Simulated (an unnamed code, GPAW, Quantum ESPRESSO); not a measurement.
# Simulated XPS, UPS and emission spectra of ZnAu, part 3 of 9

Aim: the valence spectrum of ZnAu from He I to hard X-rays, and which orbitals make each feature.

unnamed code, Quantum ESPRESSO 7.5 and GPAW 26.7.0; DFT, PBEsol, plane-wave PAW, default files, scalar-relativistic (the session's first sound run).

So far. Step 2 (Self-consistent run, DOS and bands): The DOS rests on a finite mesh, so a small value at the Fermi level is uncertain. At the Fermi level the DOS is 0.49 states/eV a cell.

## (6) Quantum ESPRESSO: self-consistent run

This step: DFT, PBEsol, plane waves, ultrasoft GBRV pseudopotentials, scalar-relativistic (Quantum ESPRESSO 7.5).

The main run's cell is run in Quantum ESPRESSO, with other potentials, to see which digits hang on the program.

The input, scf.in:

```
&control
  calculation = 'scf'
  prefix = 'pes'
  outdir = './tmp'
  pseudo_dir = './pp'
  tprnfor = .true.
  tstress = .true.
/
&system
  ibrav = 0
  nat = 2
  ntyp = 2
  ecutwfc = 40.0
  ecutrho = 200.0
  occupations = 'smearing'
  nbnd = 24
  smearing = 'fd'
  degauss = 0.00367
/
&electrons
  conv_thr = 2e-09
  mixing_beta = 0.5
  electron_maxstep = 120
/
ATOMIC_SPECIES
Au 196.9666 au_pbesol_v1.uspp.F.UPF
Zn 65.3800 zn_pbesol_v1.uspp.F.UPF
CELL_PARAMETERS angstrom
 3.147000000 0.000000000 0.000000000
 0.000000000 3.147000000 0.000000000
 0.000000000 0.000000000 3.147000000
ATOMIC_POSITIONS crystal
Au 0.000000000 0.000000000 0.000000000
Zn 0.500000000 0.500000000 0.500000000
K_POINTS automatic
12 12 12 0 0 0
```

Run with:

```
$ OMP_NUM_THREADS=1 mpirun -n 4 pw.x -nk 4 -in scf.in > scf.out
```

The log of the run:

```text
Program PWSCF v.7.5 starts

     This program is part of the open-source Quantum ESPRESSO suite
     for quantum simulation of materials; please cite
         "P. Giannozzi et al., J. Phys.:Condens. Matter 21 395502 (2009);
         "P. Giannozzi et al., J. Phys.:Condens. Matter 29 465901 (2017);
         "P. Giannozzi et al., J. Chem. Phys. 152 154105 (2020);
          URL
     in publications or presentations arising from this work. More details at

     Parallel version (MPI & OpenMP), running on       4 processor cores
     Number of MPI processes:                 4
     Threads/MPI process:                     1

     MPI processes distributed on     1 nodes
     20822 MiB available memory on the printing compute node when the environment starts

     Current dimensions of program PWSCF are:
     Max number of different atomic species (ntypx) = 10
     Max number of k-points (npk) =  40000
     Max angular momentum in pseudopotentials (lmaxx) =  4
     Message from routine setup:
     using ibrav=0 with symmetry is DISCOURAGED, use correct ibrav instead

     K-points division:     npool     =       4
     Subspace diagonalization in iterative solution of the eigenvalue problem:
     a serial algorithm will be used

     G-vector sticks info
     --------------------
     sticks:   dense  smooth     PW     G-vecs:    dense   smooth      PW
     Sum         561     437    145                10059     7123    1357

     Using Slab Decomposition

     bravais-lattice index     =            0
     lattice parameter (alat)  =       5.9470  a.u.
     unit-cell volume          =     210.3230 (a.u.)^3
     number of atoms/cell      =            2
     number of atomic types    =            2
     number of electrons       =        31.00
     number of Kohn-Sham states=           24
     kinetic-energy cutoff     =      40.0000  Ry
     charge density cutoff     =     200.0000  Ry
     scf convergence threshold =      2.0E-09
     mixing beta               =       0.5000
     number of iterations used =            8  plain     mixing
     Exchange-correlation= SLA  PW   PSX  PSC
                           (   1   4  10   8   0   0   0)

     celldm(1)=   5.946968  celldm(2)=   0.000000  celldm(3)=   0.000000
     celldm(4)=   0.000000  celldm(5)=   0.000000  celldm(6)=   0.000000

     crystal axes: (cart. coord. in units of alat)
               a(1) = (   1.000000   0.000000   0.000000 )
               a(2) = (   0.000000   1.000000   0.000000 )
               a(3) = (   0.000000   0.000000   1.000000 )

     reciprocal axes: (cart. coord. in units 2 pi/alat)
               b(1) = (  1.000000  0.000000  0.000000 )
               b(2) = (  0.000000  1.000000  0.000000 )
               b(3) = (  0.000000  0.000000  1.000000 )

     PseudoPot. # 1 for Au read from file:
     ./pp/au_pbesol_v1.uspp.F.UPF
     Pseudo is Ultrasoft + core correction, Zval = 11.0
     Generated by new atomic code, or converted to UPF format
     Using radial grid of  985 points,  7 beta functions with:
                l(1) =   0
                l(2) =   0
                l(3) =   1
                l(4) =   1
                l(5) =   2
                l(6) =   2
                l(7) =   3
     Q(r) pseudized with  6 coefficients,  rinner =    1.900   1.900   1.900
                                                       1.900   1.900   1.900
                                                       1.900

     PseudoPot. # 2 for Zn read from file:
     ./pp/zn_pbesol_v1.uspp.F.UPF
     Pseudo is Ultrasoft, Zval = 20.0
     Generated by new atomic code, or converted to UPF format
     Using radial grid of  943 points,  6 beta functions with:
                l(1) =   0
                l(2) =   0
                l(3) =   1
                l(4) =   1
                l(5) =   2
                l(6) =   2
     Q(r) pseudized with  8 coefficients,  rinner =    1.100   1.100   1.100
                                                       1.100   1.100

     atomic species   valence    mass     pseudopotential
     Au               11.00   196.96660     Au( 1.00)
     Zn               20.00    65.38000     Zn( 1.00)

     48 Sym. Ops., with inversion, found

   Cartesian axes

     site n.     atom                  positions (alat units)
         1        Au     tau(   1) = (   0.0000000   0.0000000   0.0000000  )
         2        Zn     tau(   2) = (   0.5000000   0.5000000   0.5000000  )

     number of k points=    84  Fermi-Dirac smearing, width (Ry)=  0.0037
                       cart. coord. in units 2pi/alat
        k(    1) = (   0.0000000   0.0000000   0.0000000), wk =   0.0011574
        k(    2) = (   0.0000000   0.0000000   0.0833333), wk =   0.0069444
        k(    3) = (   0.0000000   0.0000000   0.1666667), wk =   0.0069444
        k(    4) = (   0.0000000   0.0000000   0.2500000), wk =   0.0069444
        k(    5) = (   0.0000000   0.0000000   0.3333333), wk =   0.0069444
        k(    6) = (   0.0000000   0.0000000   0.4166667), wk =   0.0069444
        k(    7) = (   0.0000000   0.0000000  -0.5000000), wk =   0.0034722
        k(    8) = (   0.0000000   0.0833333   0.0833333), wk =   0.0138889
        k(    9) = (   0.0000000   0.0833333   0.1666667), wk =   0.0277778
        k(   10) = (   0.0000000   0.0833333   0.2500000), wk =   0.0277778
        k(   11) = (   0.0000000   0.0833333   0.3333333), wk =   0.0277778
        k(   12) = (   0.0000000   0.0833333   0.4166667), wk =   0.0277778
        k(   13) = (   0.0000000   0.0833333  -0.5000000), wk =   0.0138889
        k(   14) = (   0.0000000   0.1666667   0.1666667), wk =   0.0138889
        k(   15) = (   0.0000000   0.1666667   0.2500000), wk =   0.0277778
        k(   16) = (   0.0000000   0.1666667   0.3333333), wk =   0.0277778
[...]
k(   77) = (   0.3333333   0.3333333  -0.5000000), wk =   0.0138889
        k(   78) = (   0.3333333   0.4166667   0.4166667), wk =   0.0277778
        k(   79) = (   0.3333333   0.4166667  -0.5000000), wk =   0.0277778
        k(   80) = (   0.3333333  -0.5000000  -0.5000000), wk =   0.0069444
        k(   81) = (   0.4166667   0.4166667   0.4166667), wk =   0.0092593
        k(   82) = (   0.4166667   0.4166667  -0.5000000), wk =   0.0138889
        k(   83) = (   0.4166667  -0.5000000  -0.5000000), wk =   0.0069444
        k(   84) = (  -0.5000000  -0.5000000  -0.5000000), wk =   0.0011574

     Dense  grid:    10059 G-vectors     FFT dimensions: (  27,  27,  27)

     Smooth grid:     7123 G-vectors     FFT dimensions: (  24,  24,  24)

[...]
End of self-consistent calculation

          k = 0.0000 0.0000 0.0000 (   895 PWs)   bands (ev):

  -110.7295 -65.0513 -65.0513 -65.0513   4.6876   7.2489   7.2489   7.9556
     7.9556   7.9556   9.9255   9.9255  11.6101  11.6101  11.6101  20.2865
    20.2865  20.2865  24.1876  27.4289  27.4289  33.6174  33.6174  35.3864

          k = 0.0000 0.0000 0.0833 (   900 PWs)   bands (ev):

  -110.7295 -65.0514 -65.0513 -65.0513   4.8110   7.2765   7.2860   7.9541
     7.9541   7.9661   9.9048   9.9587  11.5157  11.5157  11.5995  19.3388
    20.5201  20.5201  24.7658  27.3031  27.9964  33.4731  33.6056  33.6056

          k = 0.0000 0.0000 0.1667 (   896 PWs)   bands (ev):

  -110.7295 -65.0518 -65.0512 -65.0512   5.1738   7.3547   7.3863   7.9508
     7.9508   7.9950   9.8452  10.0489  11.2721  11.2721  11.5701  17.5867
    21.1814  21.1814  25.3622  26.9691  29.7454  33.1215  33.1215  33.1760

          k = 0.0000 0.0000 0.2500 (   900 PWs)   bands (ev):

  -110.7294 -65.0523 -65.0512 -65.0512   5.7514   7.4693   7.5205   7.9483
     7.9483   8.0353   9.7561  10.1593  10.9663  10.9663  11.5291  15.8225
    22.1830  22.1830  25.6719  26.5365  31.4899  31.7074  31.7074  32.7882

          k = 0.0000 0.0000 0.3333 (   884 PWs)   bands (ev):

  -110.7294 -65.0528 -65.0512 -65.0512   6.4892   7.5953   7.6515   7.9484
     7.9484   8.0768   9.6555  10.2030  10.6842  10.6842  11.4870  14.3151
    23.4391  23.4391  25.9560  26.1297  29.8875  29.9557  29.9557  32.7215

          k = 0.0000 0.0000 0.4167 (   880 PWs)   bands (ev):

  -110.7294 -65.0531 -65.0512 -65.0512   7.2483   7.6973   7.7486   7.9505
[...]
k = 0.0000 0.0000-0.5000 (   884 PWs)   bands (ev):

[...]
k = 0.0000 0.0833 0.0833 (   899 PWs)   bands (ev):

[...]
k = 0.0000 0.0833 0.1667 (   890 PWs)   bands (ev):

[...]
k = 0.0000 0.0833 0.2500 (   893 PWs)   bands (ev):

[...]
k = 0.0000 0.0833 0.3333 (   888 PWs)   bands (ev):

[...]
k = 0.0000 0.0833 0.4167 (   883 PWs)   bands (ev):

[...]
k = 0.0000 0.0833-0.5000 (   892 PWs)   bands (ev):

[...]
k = 0.0000 0.1667 0.1667 (   903 PWs)   bands (ev):

[...]
k = 0.0000 0.1667 0.2500 (   897 PWs)   bands (ev):

[...]
k = 0.0000 0.1667 0.3333 (   896 PWs)   bands (ev):

[...]
k = 0.0000 0.1667 0.4167 (   890 PWs)   bands (ev):

[...]
k = 0.0000 0.1667-0.5000 (   886 PWs)   bands (ev):

[...]
k = 0.0000 0.2500 0.2500 (   892 PWs)   bands (ev):

[...]
k = 0.0000 0.2500-0.5000 (   900 PWs)   bands (ev):

[...]
k = 0.0000 0.3333-0.5000 (   900 PWs)   bands (ev):

[...]
k = 0.0000 0.4167-0.5000 (   894 PWs)   bands (ev):

[...]
k = 0.0000-0.5000-0.5000 (   888 PWs)   bands (ev):

[...]
k = 0.0833 0.0833-0.5000 (   892 PWs)   bands (ev):

[...]
k = 0.0833 0.1667-0.5000 (   894 PWs)   bands (ev):

[...]
k = 0.0833 0.2500-0.5000 (   904 PWs)   bands (ev):

[...]
k = 0.0833 0.3333-0.5000 (   904 PWs)   bands (ev):

[...]
k = 0.0833 0.4167-0.5000 (   900 PWs)   bands (ev):

[...]
k = 0.0833-0.5000-0.5000 (   884 PWs)   bands (ev):

[...]
k = 0.1667 0.1667-0.5000 (   904 PWs)   bands (ev):

[...]
k = 0.1667 0.2500-0.5000 (   902 PWs)   bands (ev):

[...]
k = 0.1667 0.3333-0.5000 (   910 PWs)   bands (ev):

[...]
k = 0.1667 0.4167-0.5000 (   902 PWs)   bands (ev):

[...]
k = 0.1667-0.5000-0.5000 (   884 PWs)   bands (ev):

[...]
k = 0.2500 0.2500 0.4167 (   908 PWs)   bands (ev):

[...]
k = 0.2500 0.2500-0.5000 (   904 PWs)   bands (ev):

[...]
k = 0.2500 0.3333 0.3333 (   906 PWs)   bands (ev):

[...]
k = 0.2500 0.3333 0.4167 (   906 PWs)   bands (ev):

[...]
k = 0.2500 0.3333-0.5000 (   910 PWs)   bands (ev):

[...]
k = 0.2500 0.4167 0.4167 (   908 PWs)   bands (ev):

[...]
k = 0.2500 0.4167-0.5000 (   912 PWs)   bands (ev):

[...]
k = 0.2500-0.5000-0.5000 (   912 PWs)   bands (ev):

[...]
k = 0.3333 0.3333 0.3333 (   922 PWs)   bands (ev):

[...]
k = 0.3333 0.3333 0.4167 (   911 PWs)   bands (ev):

[...]
k = 0.3333 0.3333-0.5000 (   914 PWs)   bands (ev):

[...]
k = 0.3333 0.4167 0.4167 (   911 PWs)   bands (ev):

[...]
k = 0.3333 0.4167-0.5000 (   906 PWs)   bands (ev):

[...]
k = 0.3333-0.5000-0.5000 (   904 PWs)   bands (ev):

[...]
k = 0.4167 0.4167 0.4167 (   910 PWs)   bands (ev):

[...]
k = 0.4167 0.4167-0.5000 (   914 PWs)   bands (ev):

[...]
8.2403   8.9246   9.0942   9.1053  11.9811  12.1355  16.6787  16.7693
    18.0871  19.5612  20.0276  21.3042  22.7289  23.0443  35.4374  35.4378

          k = 0.4167-0.5000-0.5000 (   912 PWs)   bands (ev):

  -110.7293 -65.0530 -65.0530 -65.0528   7.6481   7.6678   7.6678   8.1842
     8.2980   8.9276   9.0081   9.0081  12.0607  12.2322  16.8204  17.7413
    18.3292  18.3292  20.6912  21.3826  22.0172  22.0172  35.4379  35.4380

          k =-0.5000-0.5000-0.5000 (   912 PWs)   bands (ev):

  -110.7293 -65.0530 -65.0530 -65.0530   7.6806   7.6806   7.6806   8.2985
     8.2985   8.9024   8.9024   8.9024  12.2356  12.2356  16.7134  18.8923
    19.0735  19.0735  19.0735  21.2119  21.2119  21.2119  35.4381  35.4381

     the Fermi energy is    15.3794 ev

!    total energy              =    -576.02417308 Ry
     estimated scf accuracy    <          4.3E-10 Ry
     smearing contrib. (-TS)   =      -0.00026103 Ry
     internal energy E=F+TS    =    -576.02391204 Ry

     The total energy is F=E-TS. E is the sum of the following terms:
     one-electron contribution =    -372.97327353 Ry
     hartree contribution      =     208.57847737 Ry
     xc contribution           =    -103.72704231 Ry
     ewald contribution        =    -307.90207358 Ry

     convergence has been achieved in   9 iterations

     Forces acting on atoms (cartesian axes, Ry/au):

     atom    1 type  1   force =     0.00000000    0.00000000    0.00000000
     atom    2 type  2   force =     0.00000000    0.00000000    0.00000000

     Total force =     0.000000     Total SCF correction =     0.000000

     Computing stress (Cartesian axis) and pressure

          total   stress  (Ry/bohr**3)                   (kbar)     P=      -25.78
  -0.00017523   0.00000000   0.00000000          -25.78        0.00        0.00
   0.00000000  -0.00017523   0.00000000            0.00      -25.78        0.00
   0.00000000   0.00000000  -0.00017523            0.00        0.00      -25.78

     XML data file, charge density, pseudopotentials, collected wavefunctions

     Called by init_run:

     Called by electrons:

     Called by c_bands:

     Called by *egterg:

     Called by h_psi:

     General routines

     Parallel routines

=------------------------------------------------------------------------------=
   JOB DONE.
=------------------------------------------------------------------------------=
```

Numbers from this step:

| Item | Value |
| --- | --- |
| free energy | -7837.2081 eV |
| Fermi energy | 15.38 eV |
| pressure | -2.578 GPa |

The run ends at a pressure of -2.58 GPa.

(Continued in part 4 of 9.)

[Logs are printed without paths, hosts, clocks, repeated set-up lines and the standing remarks that a program may print on its own settings, such as how far it seeks lower states.]

[Hosts, paths, dates, database ids (printed as entryN), source tags and the programs' standing remarks are cut or masked in the printed files.]

[Maps of the electrostatic potential energy from the unnamed code leave out the sawtooth potential of an applied field or a dipole correction, so their vacuum need not be flat; work functions include it.]

[Peak lists hold at most the 14 tallest peaks of each spectrum; further lines can be left out.]
